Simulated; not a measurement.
# C (Fd-3m, 2 atoms in the cell): optical mode 1 T2g, moving along [110] against strain, fitted and tested on a withheld row

System: C (Fd-3m, 2 atoms in the cell), 2 C in the cell. From the study “C (Fd-3m, 2 atoms in the cell) under uniaxial strain along [110]”.

Method: DFT LDA, scalar-relativistic, plane waves, PAW; PAW set soft_1. Settings shared by all rows: cutoff 420 eV. These are harmonic frequencies at zero temperature: anharmonic shifts, linewidths and thermal expansion are left out. The PAW files were made for PBE; the program adapts parts of them to the functional of the run, but their partial waves stay those of PBE, an approximation that was not tested in this session. Only the zone centre was solved, so an instability at another wavevector cannot show here.

Optical modes are counted from below at rest and tracked from member to member by their patterns, and modes that stay within 0.3 cm⁻¹ of each other stand once; labels, where given, are those at rest; the edges not held and the atoms are relaxed in each cell.

Computed values, one withheld:

| strain (%) | optical mode 1 T2g, moving along [110] (cm⁻¹) |
| --- | --- |
| -4 | 1422.0 |
| -3 | 1398.2 |
| -2 | 1373.7 |
| -1 | 1348.5 |
| 0 | 1322.6 |
| 1 | 1296.2 |
| 2 | 1269.2 |
| 3 | ? |
| 4 | 1213.6 |

Q: What optical mode 1 T2g, moving along [110] should the row at strain = 3 % hold? Fit a suitable law to the other rows.

**Law.** A mode that keeps its pattern shifts smoothly with strain, linearly at first; a cubic holds the slope and its change. In symbols, ω = c0 + c1 x + c2 x² + c3 x³, x in %, with optical mode 1 T2g, moving along [110] in cm⁻¹.

**Fit.** Least squares on 8 rows gives c0 = 1322.64, c1 = -26.151, c2 = -0.30242 and c3 = 0.0063397.

| strain (%) | computed | fit | computed − fit |
| --- | --- | --- | --- |
| -4 | 1422.0 | 1422.00 | 0.00 |
| -3 | 1398.2 | 1398.20 | 0.00 |
| -2 | 1373.7 | 1373.68 | 0.02 |
| -1 | 1348.5 | 1348.48 | 0.02 |
| 0 | 1322.6 | 1322.64 | -0.04 |
| 1 | 1296.2 | 1296.19 | 0.01 |
| 2 | 1269.2 | 1269.18 | 0.02 |
| 4 | 1213.6 | 1213.60 | 0.00 |

At zero strain the mode shifts by -26.2 cm⁻¹, or -1.98 %, for each percent of strain.

**Prediction.** At strain = 3 % the law predicts 1241.64 cm⁻¹. The computed value is 1241.6 cm⁻¹, within one unit of its last digit of the prediction. The row lies between fitted rows, so this is an interpolation. The miss is of the size of the rounding of the printed values.

Measured cost of this study's runs, whether or not they are used above (LDA, C, 2 atoms, cutoff 420 eV), all on 4 threads of Intel Xeon at 2.50GHz (Skylake/Cascade Lake), shared host:

| run | k-mesh | runs | wall time |
| --- | --- | --- | --- |
| cell relaxation | 10×10×10 | 1 | 6.4 s |
| cell relaxation | 12×12×12 | 10 | 5.5 to 34 s each |
| DFPT phonons | 12×12×12 | 9 | 14 to 31 s each |

[Hosts, paths, dates, database ids (printed as entryN), source tags and the programs' standing remarks are cut or masked in the printed files.]
